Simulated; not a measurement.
# TeWSe (model structure): convergence and level of theory in optics, part 2 of 2

Aim: to see which settings the spectrum of TeWSe (model structure) depends on, and what each costs. The cell was made here by substitution or stacking, whether or not such a phase is known.

DFT, PBE, plane-wave PAW, default files, scalar-relativistic, independent-particle optical response without local fields.

So far. Step 4 (Spin-orbit coupling): The static polarisability goes from 9.01 to 9.25 Å, the least direct gap goes from 1.35 to 1.06 eV, the onset goes from 1.35 to 1.06 eV and the strongest peak, at 3.76 eV before, now lies at 3.01 eV, at 8.9 times the base run's time.

## Step 6: Line width, 0.03 eV

The broadening is typed; it stands in for lifetimes and for the finite mesh, and it sets peak heights.

Input file input.yaml:

```yaml
crystal:
  lattice:
    - [3.4372130576, 2.9e-09, 0.0]
    - [-1.7186065313, 2.9767138246, 0.0]
    - [0.0, 0.0, 30.7078389945]
  atoms:
    - { symbol: W, position: [0.6666666667, 0.3333333333, 0.3216210067] }
    - { symbol: Te, position: [0.0, 0.0, 0.2606366887] }
    - { symbol: Se, position: [0.0, 0.0, 0.3744967142] }
  periodic: [true, true, false]
kpoints:
  mp_grid: { grid: [9, 9, 1] }
scf:
  occupations: { method: fixed }
hamiltonian:
  xc: pbe
  pseudopotentials: { kind: paw }
output:
  optics:
    e_range: [0, 20]
    de: 0.05
    sigma: 0.03
    nscf_kmesh: { grid: [18, 18, 1] }
    bands: { spectra_wanted_up_to: 20 }
```

Started as:

```bash
$ dft run input.yaml --threads 4 --pin off --max-ram 8192MiB --backend cpu --events-out ev --progress --plain --runs-dir out
```

Numbers of over 12 decimals in the logs are rounded to 6 here.

The log of the run:

```text
[...]
Crystal: 3 atoms, lattice volume = 314.190 Å³
Basis set: ecut = 420 eV, 6091 PW (Γ)
Bands: 28, of which v1, the nominal top of the filled ones, is band 23 counted from 1 (22 counted from 0)
[...]
k-points: 12 of 81 (time reversal used)
[...]
SCF 1 converged in 14 iterations: F = -22834.706342 eV  dr2 = 1.76e-12
[...]
SCF converged after 14 iterations
Free energy (F): -22834.706342 eV
[...]
Fermi energy:    -4.928706 eV
[...]
(head of the table of spectra)
# eps_inf(xx yy zz) = 4.680106 4.680106 2.859470
# eps_inf_bands = all
# eps_inf_summed_bands(xx yy zz) = 4.667705 4.667705 2.847577
# eps_inf_completed(xx yy zz) = 4.680106 4.680106 2.859470
# k_sum = mesh_cells
# eps2_relative_error = 0.0006
# eps_inf_relative_error = 0.0039
# f_sum_n_eff(xx yy zz) = 29.960303 29.960303 30.062192 of n_electrons = 46.000000
# f_sum_n_eff_momentum_only(xx yy zz) = 21.114222 21.114222 21.164316
# n_bands = 117
# n_bands_set_by = photon_energy
# valid_up_to_ev = 27.231134
# evaluated_top_ev = 104.750000
# all_electron_strengths = true
# band_completion = completed
# lanczos_steps = 5
# wanted_up_to_ev = 20.000000
# change_inside_cells = 0.0006 (estimated)
```

Wall time 86 s (4 threads of AMD EPYC 9R14 (Zen 4), shared host); peak memory 1.7 GiB; 5.4 min of CPU time.

Read-outs, printed or worked out from the files:

* static polarisability along x: 8.993 Å
* onset (0.5 % absorbance, or the direct gap if higher): 1.351 eV
* strongest absorbance peak: 3.057 eV
* peak absorbance: 26.04 %
* least direct gap on the mesh: 1.351 eV
* bands summed: 117
* spectra valid up to: 27.23 eV
* program's estimate of the k-sum error in Im epsilon: 0.06 %
* electrons in the f-sum: 29.96

The absorbance of the free sheet has structure finer than the step of the table below, so its rows give means over 0.5 eV, whole bins alone (the curve runs from 0 to 20 eV). Peaks (eV: height): base run 2.15: 13.9, 3.05: 20.6, 3.75: 21.4, 4.50: 19.5, 5.65: 18.7, 9.20: 14.5; line width, 0.03 eV 2.15: 16.6, 3.05: 26.0, 3.55: 24.0, 3.80: 23.7, 4.45: 24.3, 5.65: 23.7, 6.05: 22.5.

The runs together. Table of absorbance of the free sheet by photon energy; means over each step:

| photon energy (eV) | base run (%) | line width, 0.03 eV (%) |
| --- | --- | --- |
| 0.5 | 0 | 0 |
| 1.0 | 0.0820 | 0 |
| 1.5 | 3.38 | 3.47 |
| 2.0 | 10.0 | 10.1 |
| 2.5 | 12.3 | 11.9 |
| 3.0 | 18.5 | 18.6 |
| 3.5 | 19.5 | 19.1 |
| 4.0 | 17.4 | 17.4 |
| 4.5 | 18.1 | 18.1 |
| 5.0 | 16.0 | 16.1 |
| 5.5 | 16.3 | 16.3 |
| 6.0 | 16.4 | 16.4 |
| 6.5 | 8.79 | 8.35 |
| 7.0 | 10.4 | 10.3 |
| 7.5 | 9.42 | 9.45 |
| 8.0 | 10.6 | 10.6 |
| 8.5 | 12.0 | 12.1 |
| 9.0 | 13.3 | 13.3 |
| 9.5 | 13.2 | 13.3 |
| 10.0 | 12.4 | 12.3 |
| 10.5 | 11.2 | 11.2 |
| 11.0 | 9.47 | 9.46 |
| 11.5 | 9.19 | 9.20 |
| 12.0 | 7.94 | 7.86 |
| 12.5 | 7.11 | 7.10 |
| 13.0 | 7.53 | 7.58 |
| 13.5 | 6.12 | 6.07 |
| 14.0 | 5.62 | 5.60 |
| 14.5 | 5.86 | 5.83 |
| 15.0 | 5.43 | 5.46 |
| 15.5 | 4.71 | 4.68 |
| 16.0 | 4.40 | 4.44 |
| 16.5 | 3.42 | 3.40 |
| 17.0 | 2.90 | 2.87 |
| 17.5 | 2.81 | 2.84 |
| 18.0 | 2.56 | 2.54 |
| 18.5 | 2.24 | 2.23 |
| 19.0 | 2.05 | 2.05 |
| 19.5 | 1.87 | 1.86 |

The static polarisability hardly moves (9.006 to 8.993 Å), the least direct gap stays at 1.35 eV, the onset stays at 1.35 eV and the strongest peak, at 3.76 eV before, now lies at 3.06 eV (another peak of like height takes the lead), at about the same cost.

## Step 7: Coarser mesh, 9×9×1

A change of the response mesh tests the sum over the zone.

input.yaml, as its differences from that of step 6:

```diff
@@ -21,4 +21,4 @@
     de: 0.05
-    sigma: 0.03
-    nscf_kmesh: { grid: [18, 18, 1] }
+    sigma: 0.15
+    nscf_kmesh: { grid: [9, 9, 1] }
     bands: { spectra_wanted_up_to: 20 }
```

The log of the run:

```text
[...]
Crystal: 3 atoms, lattice volume = 314.190 Å³
Basis set: ecut = 420 eV, 6091 PW (Γ)
Bands: 28, of which v1, the nominal top of the filled ones, is band 23 counted from 1 (22 counted from 0)
[...]
k-points: 12 of 81 (time reversal used)
[...]
SCF 1 converged in 14 iterations: F = -22834.706342 eV  dr2 = 1.76e-12
[...]
SCF converged after 14 iterations
Free energy (F): -22834.706342 eV
[...]
Fermi energy:    -4.928706 eV
[...]
(head of the table of spectra)
# eps_inf(xx yy zz) = 4.685743 4.685743 2.860331
# eps_inf_bands = all
# eps_inf_summed_bands(xx yy zz) = 4.673685 4.673685 2.848731
# eps_inf_completed(xx yy zz) = 4.685743 4.685743 2.860331
# k_sum = mesh_cells
# eps2_relative_error = 0.0006
# eps_inf_relative_error = 0.0039
# f_sum_n_eff(xx yy zz) = 30.155531 30.155531 30.257184 of n_electrons = 46.000000
# f_sum_n_eff_momentum_only(xx yy zz) = 21.158666 21.158666 21.203507
# n_bands = 119
# n_bands_set_by = photon_energy
# valid_up_to_ev = 27.375612
# evaluated_top_ev = 105.900000
# all_electron_strengths = true
# band_completion = completed
# lanczos_steps = 5
# wanted_up_to_ev = 20.000000
# change_inside_cells = 0.0011 (estimated)
```

Elapsed: 37 s, on 4 threads; peak memory 1.3 GiB; 2.3 min of CPU time.

Read-outs, printed or worked out from the files:

```
static polarisability along x : 9.007 Å
strongest absorbance peak     : 3.755 eV
peak absorbance               : 21.42 %
bands summed                  : 119
spectra valid up to           : 27.38 eV
electrons in the f-sum        : 30.16
```

The absorbance of the free sheet has structure finer than the step of the table below, so its rows give means over 0.5 eV, whole bins alone (the curve runs from 0 to 20 eV). Peaks (eV: height): base run 2.15: 13.9, 3.05: 20.6, 3.75: 21.4, 4.50: 19.5, 5.65: 18.7, 9.20: 14.5; coarser mesh, 9×9×1 2.15: 13.9, 3.05: 20.6, 3.75: 21.4, 4.50: 19.5, 5.65: 18.7, 9.20: 14.5.

The runs together. The absorbance of the free sheet by photon energy; means over each step:

| photon energy (eV) | base run (%) | coarser mesh, 9×9×1 (%) |
| --- | --- | --- |
| 0.5 | 0 | 0 |
| 1.0 | 0.0820 | 0.0819 |
| 1.5 | 3.38 | 3.38 |
| 2.0 | 10.0 | 10.0 |
| 2.5 | 12.3 | 12.3 |
| 3.0 | 18.5 | 18.5 |
| 3.5 | 19.5 | 19.5 |
| 4.0 | 17.4 | 17.4 |
| 4.5 | 18.1 | 18.1 |
| 5.0 | 16.0 | 16.0 |
| 5.5 | 16.3 | 16.3 |
| 6.0 | 16.4 | 16.4 |
| 6.5 | 8.79 | 8.79 |
| 7.0 | 10.4 | 10.4 |
| 7.5 | 9.42 | 9.42 |
| 8.0 | 10.6 | 10.6 |
| 8.5 | 12.0 | 12.0 |
| 9.0 | 13.3 | 13.3 |
| 9.5 | 13.2 | 13.2 |
| 10.0 | 12.4 | 12.4 |
| 10.5 | 11.2 | 11.2 |
| 11.0 | 9.47 | 9.47 |
| 11.5 | 9.19 | 9.19 |
| 12.0 | 7.94 | 7.94 |
| 12.5 | 7.11 | 7.11 |
| 13.0 | 7.53 | 7.53 |
| 13.5 | 6.12 | 6.12 |
| 14.0 | 5.62 | 5.62 |
| 14.5 | 5.86 | 5.86 |
| 15.0 | 5.43 | 5.43 |
| 15.5 | 4.71 | 4.71 |
| 16.0 | 4.40 | 4.40 |
| 16.5 | 3.42 | 3.42 |
| 17.0 | 2.90 | 2.90 |
| 17.5 | 2.81 | 2.81 |
| 18.0 | 2.56 | 2.56 |
| 18.5 | 2.24 | 2.24 |
| 19.0 | 2.05 | 2.04 |
| 19.5 | 1.87 | 1.87 |

The static polarisability stays at 9.01 Å, the least direct gap stays at 1.35 eV, the onset stays at 1.35 eV and the strongest peak stays at 3.76 eV, in 49 % of the base run's time.

## Step 8: Functional LDA

The cell stays as it is, so only the potential changes with the functional.

This step: DFT, LDA, plane-wave PAW, default files, scalar-relativistic, independent-particle optical response without local fields.

input.yaml, as its differences from that of step 7:

```diff
@@ -15,3 +15,3 @@
 hamiltonian:
-  xc: pbe
+  xc: lda
   pseudopotentials: { kind: paw }
@@ -22,3 +22,3 @@
     sigma: 0.15
-    nscf_kmesh: { grid: [9, 9, 1] }
+    nscf_kmesh: { grid: [18, 18, 1] }
     bands: { spectra_wanted_up_to: 20 }
```

The log of the run:

```text
[...]
Crystal: 3 atoms, lattice volume = 314.190 Å³
Basis set: ecut = 420 eV, 6091 PW (Γ)
Bands: 28, of which v1, the nominal top of the filled ones, is band 23 counted from 1 (22 counted from 0)
[...]
k-points: 12 of 81 (time reversal used)
[...]
SCF 1 converged in 13 iterations: F = -22341.054486 eV  dr2 = 1.99e-12
[...]
SCF converged after 13 iterations
Free energy (F): -22341.054486 eV
[...]
Fermi energy:    -5.208686 eV
[...]
(head of the table of spectra)
# eps_inf(xx yy zz) = 4.766597 4.766597 2.882968
# eps_inf_bands = all
# eps_inf_summed_bands(xx yy zz) = 4.754450 4.754450 2.871293
# eps_inf_completed(xx yy zz) = 4.766597 4.766597 2.882968
# k_sum = mesh_cells
# eps2_relative_error = 0.0005
# eps_inf_relative_error = 0.0039
# f_sum_n_eff(xx yy zz) = 30.196775 30.196775 30.304057 of n_electrons = 46.000000
# f_sum_n_eff_momentum_only(xx yy zz) = 21.160813 21.160813 21.203035
# n_bands = 118
# n_bands_set_by = photon_energy
# valid_up_to_ev = 27.344054
# evaluated_top_ev = 105.650000
# all_electron_strengths = true
# band_completion = completed
# lanczos_steps = 5
# wanted_up_to_ev = 20.000000
# change_inside_cells = 0.0005 (estimated)
```

Elapsed: 74 s, on 4 threads; peak memory 1.8 GiB; 4.7 min of CPU time.

Read-outs, printed or worked out from the files:

```
static polarisability along x                         : 9.204 Å
onset (0.5 % absorbance, or the direct gap if higher) : 1.334 eV
strongest absorbance peak                             : 3.716 eV
peak absorbance                                       : 21.76 %
least direct gap on the mesh                          : 1.334 eV
bands summed                                          : 118
spectra valid up to                                   : 27.34 eV
program's estimate of the k-sum error in Im epsilon   : 0.05 %
electrons in the f-sum                                : 30.20
```

The absorbance of the free sheet has structure finer than the step of the table below, so its rows give means over 0.5 eV, whole bins alone (the curve runs from 0 to 20 eV). Peaks (eV: height): base run 2.15: 13.9, 3.05: 20.6, 3.75: 21.4, 4.50: 19.5, 5.65: 18.7, 9.20: 14.5; functional LDA 2.15: 14.0, 3.05: 20.8, 3.70: 21.7, 4.50: 19.7, 5.60: 18.7, 9.20: 14.7.

The runs together. The absorbance of the free sheet by photon energy; means over each step:

| photon energy (eV) | base run (%) | functional LDA (%) |
| --- | --- | --- |
| 0.5 | 0 | 0 |
| 1.0 | 0.0820 | 0.108 |
| 1.5 | 3.38 | 3.50 |
| 2.0 | 10.0 | 10.4 |
| 2.5 | 12.3 | 12.8 |
| 3.0 | 18.5 | 19.0 |
| 3.5 | 19.5 | 19.9 |
| 4.0 | 17.4 | 17.1 |
| 4.5 | 18.1 | 18.6 |
| 5.0 | 16.0 | 15.6 |
| 5.5 | 16.3 | 16.8 |
| 6.0 | 16.4 | 15.5 |
| 6.5 | 8.79 | 8.81 |
| 7.0 | 10.4 | 10.5 |
| 7.5 | 9.42 | 9.38 |
| 8.0 | 10.6 | 10.7 |
| 8.5 | 12.0 | 11.3 |
| 9.0 | 13.3 | 13.3 |
| 9.5 | 13.2 | 12.9 |
| 10.0 | 12.4 | 12.1 |
| 10.5 | 11.2 | 10.9 |
| 11.0 | 9.47 | 9.27 |
| 11.5 | 9.19 | 9.03 |
| 12.0 | 7.94 | 7.87 |
| 12.5 | 7.11 | 6.89 |
| 13.0 | 7.53 | 7.48 |
| 13.5 | 6.12 | 6.05 |
| 14.0 | 5.62 | 5.68 |
| 14.5 | 5.86 | 5.85 |
| 15.0 | 5.43 | 5.42 |
| 15.5 | 4.71 | 4.66 |
| 16.0 | 4.40 | 4.42 |
| 16.5 | 3.42 | 3.41 |
| 17.0 | 2.90 | 2.97 |
| 17.5 | 2.81 | 2.80 |
| 18.0 | 2.56 | 2.62 |
| 18.5 | 2.24 | 2.31 |
| 19.0 | 2.05 | 2.10 |
| 19.5 | 1.87 | 1.91 |

The static polarisability goes from 9.01 to 9.20 Å, the least direct gap goes from 1.35 to 1.33 eV, the onset goes from 1.35 to 1.33 eV and the strongest peak goes from 3.76 to 3.72 eV, at about the same cost.

## Step 9: The ladder

Missteps, static runs and runs along another axis are left out of this table.

Times are for 4 threads of AMD EPYC 9R14 (Zen 4), shared host. The runs compared:

| no. | run | onset (0.5 % absorbance, or the direct gap if higher) (eV) | strongest absorbance peak (eV) | static polarisability along x (Å) | time | memory (GiB) |
| --- | --- | --- | --- | --- | --- | --- |
| 1 | spectrum | 1.351 | 3.755 | 9.006 | 76 s | 1.8 |
| 2 | spin-orbit coupling | 1.061 | 3.006 | 9.245 | 11 min | 4.8 |
| 3 | line width, 0.03 eV | 1.351 | 3.057 | 8.993 | 86 s | 1.7 |
| 4 | coarser mesh, 9×9×1 | 1.351 | 3.755 | 9.007 | 37 s | 1.3 |
| 5 | functional LDA | 1.334 | 3.716 | 9.204 | 74 s | 1.8 |

## Step 10: What came out

```
static polarisability along x                         : 9.01 Å
onset (0.5 % absorbance, or the direct gap if higher) : 1.35 eV
strongest absorbance peak                             : 3.76 eV
peak absorbance                                       : 21.4 %
```

What this shows: The static polarisability, missteps apart, moves most in “spin-orbit coupling” (+3 %) and “functional LDA” (+2 %). It changes by under 1 % in “line width, 0.03 eV” and “coarser mesh, 9×9×1”. Lines 0.15 eV wide carry a tail of absorption under the direct gap, past the threshold already at 1.22 eV. Across the runs of step 9 the onset (0.5 % absorbance, or the direct gap if higher) runs from 1.06 eV (spin-orbit coupling) to 1.35 eV (spectrum), while the wall time spans a factor of 18. Excitons and phonon-assisted transitions are missing, and so are local fields; PBE gaps are as a rule too small, which pulls the onset down and the polarisability up. In the base run ε includes the program's bounded estimate of what the bands above those summed add. Spin-orbit coupling is left out of the base run although heavy atoms are present. In the base run the cell is 30.7 Å high, and the in-plane polarisability is (ε − 1) times that height over 4π; a run in another cell uses its own height.

[Logs are printed without paths, hosts, clocks, repeated set-up lines and the standing remarks that a program may print on its own settings, such as how far it seeks lower states.]

[Hosts, paths, dates, database ids (printed as entryN), source tags and the programs' standing remarks are cut or masked in the printed files.]
